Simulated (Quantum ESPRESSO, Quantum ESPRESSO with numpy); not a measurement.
# CdSe (Cadmoselite): band edges against volume, part 2 of 2

How do the gap and the masses of CdSe (Cadmoselite) follow its volume? The cell was relaxed beforehand at this level; its volume lies 3.3 % under that of the starting entry.

Quantum ESPRESSO 7.5; DFT LDA, scalar-relativistic, plane waves, GBRV ultrasoft pseudopotentials.

So far, gap (eV): step 4 (band edges, V/V0 = 1) 0.423; step 8 (cell volume +2.0 %) 0.383; step 10 (cell volume -4.0 %) 0.505; step 12 (cell volume +4.0 %) 0.343; step 14 (cell volume +6.0 %) 0.306.

The database entry behind the starting cell differs from later determinations by our own check (inner coordinate of an old entry), so it need not match the best structure at ambient conditions.

### Step 16. Band edges, V/V0 = 0.91

bands.in reads:

```
 &control
  verbosity = 'high'
    calculation='bands',
    prefix='x',
    outdir='./tmp',
    pseudo_dir='./pseudo',
 /
 &system
  nbnd = 28
    ibrav=0,
    nat=4,
    ntyp=2,
    ecutwfc=40.0,
    ecutrho=240.0,
    occupations='smearing',
    smearing='gaussian',
    degauss=0.001,
 /
 &electrons
  diago_full_acc = .true.
  diago_thr_init = 1.0d-9
    conv_thr=1.0d-10,
    mixing_beta=0.7,
    electron_maxstep=100,
 /
  ATOMIC_SPECIES
 Cd    112.4140  Cd.upf
 Se     78.9710  Se.upf
CELL_PARAMETERS angstrom
     4.113701531    0.000000000    0.000000000
    -2.056850766    3.562570030    0.000000000
     0.000000000    0.000000000    6.752265837
ATOMIC_POSITIONS crystal
 Cd     0.333333333   0.666666667   0.005584034
 Cd     0.666666667   0.333333333   0.505584034
 Se     0.333333333   0.666666667   0.379415966
 Se     0.666666667   0.333333333   0.879415966
K_POINTS crystal
 106
   0.000000000  0.000000000  0.000000000 1
   0.005237727 -0.002618864  0.000000000 1
   0.000000000  0.004536005  0.000000000 1
   0.000000000  0.000000000  0.008597252 1
   0.003703633  0.001355624  0.000000000 1
   0.003703633 -0.005059256  0.000000000 1
   0.003703633 -0.001851816  0.006079175 1
   0.003703633 -0.001851816 -0.006079175 1
      [... 98 more points cut here ...]
```

Started as:

```console
$ OMP_NUM_THREADS=1 mpirun -n 8 pw.x -nk 8 -in bands.in > bands.out
```

Elapsed: 21 s, on 8 MPI ranks of Arm Neoverse V1, shared host; peak memory 0.14 GiB.

Principal masses from central differences at 0.008 and 0.03 1/Å; none where several bands meet, where no mass tensor could be fitted or where the gap at the point is too small for a parabola; 0.04 and 0.08 1/Å away from Γ, extrapolated to zero step, since the plane-wave count jumps with k. Band extrema:

```csv
band,point,k1,k2,k3,valleys in the zone,degeneracy,E - E_VBM (eV),direct gap there (eV),m1 (m_e),m2 (m_e),m3 (m_e),DOS mass of one valley (m_e),conductivity mass (m_e),non-parabolicity (1/eV)
conduction,Γ,0,0,0,1,1,0.6038,0.6038,0.057,0.0576,0.0576,0.0574,0.0574,1.5
valence,Γ,0,0,0,1,2,0,0.6038,-,-,-,-,-,-
```

The gap is 0.604 eV, +180 meV against the first member of the series.

### Step 17. Cell, V/V0 = 0.88

The cell differs from the one that the last finished run ended in (a 4.114 → 4.074 Å, b 4.114 → 4.074 Å, c 6.752 → 6.658 Å).

relax.in reads:

```
 &control
    calculation='vc-relax',
    prefix='x',
    outdir='./tmp',
    pseudo_dir='./pseudo',
    tprnfor=.true.,
    tstress=.true.,
    forc_conv_thr=1.5d-04,
    etot_conv_thr=1.0d-06,
    nstep=40,
 /
 &system
    ibrav=0,
    nat=4,
    ntyp=2,
    ecutwfc=40.0,
    ecutrho=240.0,
    occupations='smearing',
    smearing='gaussian',
    degauss=0.001,
 /
 &electrons
    conv_thr=1.0d-10,
    mixing_beta=0.7,
    electron_maxstep=100,
 /
 &ions
 /
 &cell
    press_conv_thr=0.1,
    cell_dofree='shape',
 /
ATOMIC_SPECIES
 Cd    112.4140  Cd.upf
 Se     78.9710  Se.upf
CELL_PARAMETERS angstrom
     4.073899421    0.000000000    0.000000000
    -2.036949710    3.528100391    0.000000000
     0.000000000    0.000000000    6.657876935
ATOMIC_POSITIONS crystal
 Cd     0.333333333   0.666666667   0.004846808
 Cd     0.666666667   0.333333333   0.504846808
 Se     0.333333333   0.666666667   0.380153192
 Se     0.666666667   0.333333333   0.880153192
K_POINTS automatic
 9 9 4 0 0 0
```

Started as:

```console
$ OMP_NUM_THREADS=1 mpirun -n 8 pw.x -nk 8 -in relax.in > relax.out
```

Elapsed: 81 s, on 8 MPI ranks; peak memory 0.14 GiB; 11 min of CPU time.

The pressure is 9.92 GPa.

### Step 18. Band edges, V/V0 = 0.88

bands.in reads:

```
 &control
  verbosity = 'high'
    calculation='bands',
    prefix='x',
    outdir='./tmp',
    pseudo_dir='./pseudo',
 /
 &system
  nbnd = 28
    ibrav=0,
    nat=4,
    ntyp=2,
    ecutwfc=40.0,
    ecutrho=240.0,
    occupations='smearing',
    smearing='gaussian',
    degauss=0.001,
 /
 &electrons
  diago_full_acc = .true.
  diago_thr_init = 1.0d-9
    conv_thr=1.0d-10,
    mixing_beta=0.7,
    electron_maxstep=100,
 /
  ATOMIC_SPECIES
 Cd    112.4140  Cd.upf
 Se     78.9710  Se.upf
CELL_PARAMETERS angstrom
     4.063444084    0.000000000    0.000000000
    -2.031722042    3.519045803    0.000000000
     0.000000000    0.000000000    6.692182762
ATOMIC_POSITIONS crystal
 Cd     0.333333333   0.666666667   0.006100642
 Cd     0.666666667   0.333333333   0.506100642
 Se     0.333333333   0.666666667   0.378899358
 Se     0.666666667   0.333333333   0.878899358
K_POINTS crystal
 106
   0.000000000  0.000000000  0.000000000 1
   0.005173738 -0.002586869  0.000000000 1
   0.000000000  0.004480588  0.000000000 1
   0.000000000  0.000000000  0.008520752 1
   0.003658385  0.001339062  0.000000000 1
   0.003658385 -0.004997447  0.000000000 1
   0.003658385 -0.001829193  0.006025081 1
   0.003658385 -0.001829193 -0.006025081 1
      [... 98 more points cut here ...]
```

Started as:

```console
$ OMP_NUM_THREADS=1 mpirun -n 8 pw.x -nk 8 -in bands.in > bands.out
```

The job ended after 21 s (8 MPI ranks; peak memory 0.14 GiB; 2.8 min of CPU time).

Principal masses from central differences at 0.008 and 0.03 1/Å; none where several bands meet, where no mass tensor could be fitted or where the gap at the point is too small for a parabola; 0.04 and 0.08 1/Å away from Γ, extrapolated to zero step, since the plane-wave count jumps with k. Band extrema:

```csv
band,point,k1,k2,k3,valleys in the zone,degeneracy,E - E_VBM (eV),direct gap there (eV),m1 (m_e),m2 (m_e),m3 (m_e),DOS mass of one valley (m_e),conductivity mass (m_e),non-parabolicity (1/eV)
conduction,Γ,0,0,0,1,1,0.6604,0.6604,0.061,0.0621,0.0621,0.0617,0.0617,1.4
valence,Γ,0,0,0,1,2,0,0.6604,-,-,-,-,-,-
```

The gap is 0.660 eV, +237 meV against the first member of the series.

### Step 19. The series

This step: DFT LDA, scalar-relativistic, plane waves, GBRV ultrasoft pseudopotentials (Quantum ESPRESSO with numpy post-processing).

Volume imposed, shape and ions relaxed. Series, by row:

```csv
V/V0,strain of the first free axis,strain of the second free axis,pressure (GPa),volume (Å³/atom),gap (eV),VBM,CBM,electron conductivity mass (m_e),hole conductivity mass (m_e),next valence level below the top (eV)
0.88,-,-,9.92,23.92,0.6604,Γ,Γ,0.0617,0.844,-
0.91,-,-,6.75,24.74,0.6038,Γ,Γ,0.0574,0.888,0.1052
0.96,-,-,2.53,26.1,0.5051,Γ,Γ,0.0498,0.967,0.0782
0.98,-,-,1.15,26.64,0.4649,Γ,Γ,0.0467,0.996,0.0705
1,-,-,-0.08,27.19,0.4234,Γ,Γ,0.0435,1.03,0.0672
1.02,-,-,-1.18,27.73,0.3828,Γ,Γ,0.0403,1.05,0.0642
1.04,-,-,-2.16,28.27,0.3432,Γ,Γ,0.037,1.09,0.061
1.06,-,-,-3.03,28.82,0.3063,Γ,Γ,0.0339,1.12,0.0539
```

### Step 20. Cell, V/V0 = 0.94

A run of this session that gave no result, listed at the end.

This step: DFT LDA, scalar-relativistic, plane waves, GBRV ultrasoft pseudopotentials (Quantum ESPRESSO 7.5).

The cell differs from the one that the last finished run ended in (a 4.063 → 4.164 Å, b 4.063 → 4.164 Å, c 6.692 → 6.806 Å).

relax.in: that of step 17 with these lines changed.

```diff
@@ -36,5 +36,5 @@
 CELL_PARAMETERS angstrom
-     4.073899421    0.000000000    0.000000000
-    -2.036949710    3.528100391    0.000000000
-     0.000000000    0.000000000    6.657876935
+     4.164460014    0.000000000    0.000000000
+    -2.082230007    3.606528165    0.000000000
+     0.000000000    0.000000000    6.805877958
 ATOMIC_POSITIONS crystal
```

Started as:

```console
$ OMP_NUM_THREADS=1 mpirun -n 8 pw.x -nk 8 -in relax.in > relax.out
```

Run time: 18 s. Hardware: 8 MPI ranks; peak memory 0.14 GiB.

The run stopped before the relaxation met all its tests.

### Step 21. Outcome

```yaml
v_v0_0p88: gap 0.660 eV, electron conductivity mass 0.0617 mₑ, pressure 9.9 GPa
v_v0_0p91: gap 0.604 eV, electron conductivity mass 0.0574 mₑ, pressure 6.8 GPa
v_v0_0p96: gap 0.505 eV, electron conductivity mass 0.0498 mₑ, pressure 2.5 GPa
v_v0_0p98: gap 0.465 eV, electron conductivity mass 0.0467 mₑ, pressure 1.1 GPa
v_v0_1: gap 0.423 eV, electron conductivity mass 0.0435 mₑ, pressure -0.1 GPa
v_v0_1p02: gap 0.383 eV, electron conductivity mass 0.0403 mₑ, pressure -1.2 GPa
v_v0_1p04: gap 0.343 eV, electron conductivity mass 0.037 mₑ, pressure -2.2 GPa
v_v0_1p06: gap 0.306 eV, electron conductivity mass 0.0339 mₑ, pressure -3.0 GPa
```

A parabola through the 5 volumes nearest rest with the conduction minimum at Γ gives dE_g/dlnV = -2.03 eV at V/V0 = 1, and the pressures give a bulk modulus of 58 GPa there, so the gap moves by 35 meV/GPa. The structure type is kept, and no dislocations or phase changes relieve the strain. Masses in the series are curvatures where the edge is a single band and thermal averages where it is degenerate or crowded, so they are not all alike in kind. Semilocal functionals usually give gaps that are too small, and light masses that are too light along with them. Spin–orbit coupling is left out, which can shift and split bands of the heavier elements.

[Launcher and loader lines and one remark on files are left out of these logs.]

[Logs are printed without paths, hosts, clocks, repeated set-up lines and the standing remarks that a program may print on its own settings, such as how far it seeks lower states.]

[Hosts, paths, dates, database ids (printed as entryN), source tags and the programs' standing remarks are cut or masked in the printed files.]
